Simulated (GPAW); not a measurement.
Two runs on NbInO4 (P2/c).

```xyz
12
Lattice="4.8355 0.0000 0.0000 0.0000 5.7709 0.0000 -0.1014 0.0000 5.1430" Properties=species:S:1:pos:R:3 pbc="T T T"
Nb   -0.0254    1.0266    1.2857
Nb   -0.0761    4.7443    3.8572
In    2.3924    3.9386    1.2857
In    2.3417    1.8323    3.8572
O     1.1658    3.5664    4.6338
O     3.5175    3.5664    3.0807
O     3.5682    2.2045    0.5092
O     1.2166    2.2045    2.0623
O     1.0049    5.1823    2.2526
O     3.7799    5.1823    0.3189
O     3.7292    0.5886    2.8904
O     0.9541    0.5886    4.8241
```

The cell and positions come from the Crystallography Open Database and are kept as given unless a step says otherwise.

The first (GPAW, G0W0 on LDA, PAW, 4×2×4 mesh, 151 bands, screening to 60 eV, Godby-Needs plasmon pole) moved the gap on the mesh from 3.24 eV to 5.21 eV.

What gap does the second give (GPAW, G0W0 on LDA, extrapolated in the cutoff, PAW, 4×2×4 mesh, screening to 100 eV, Godby-Needs plasmon pole)?

5.10 eV, that is −0.10 eV from the first. 

These stock PAW sets were not made for GW.

The 4×2×4 mesh is coarse for this cell, which bears on the long-range parts of exchange and screening.

Wall times in the study that this comes from, which may hold more runs than are used here (GPAW, LDA, NbInO4, 12 atoms, cutoff 600 eV), all on 4 MPI ranks of AMD EPYC 9R45 (Zen 5), shared host:

| run | k-mesh | bands | screening cutoff | frequencies | wall time |
| --- | --- | --- | --- | --- | --- |
| SCF | 6×4×6 | – | – | – | 73 s |
| states at fixed density | 4×2×4 | 335 | – | – | 3.3 min |
| G0W0 | 4×2×4 | 151 | 60 eV | plasmon pole | 2.7 min |
| G0W0 | 4×2×4 | – | 100 eV | plasmon pole | 11 min |

Each time is that of one step. Some steps read the files of earlier runs, which need not all be listed here.

[Paths, hosts, dates, memory and timing lines, banners, echoed tables and standing remarks are left out of the program output.]

[Logs are printed without paths, hosts, clocks, repeated set-up lines and the standing remarks that a program may print on its own settings, such as how far it seeks lower states.]

[Runs of the session that timed out or met a known fault of the program may be left out.]

[Hosts, paths, dates, database ids (printed as entryN), source tags and the programs' standing remarks are cut or masked in the printed files.]
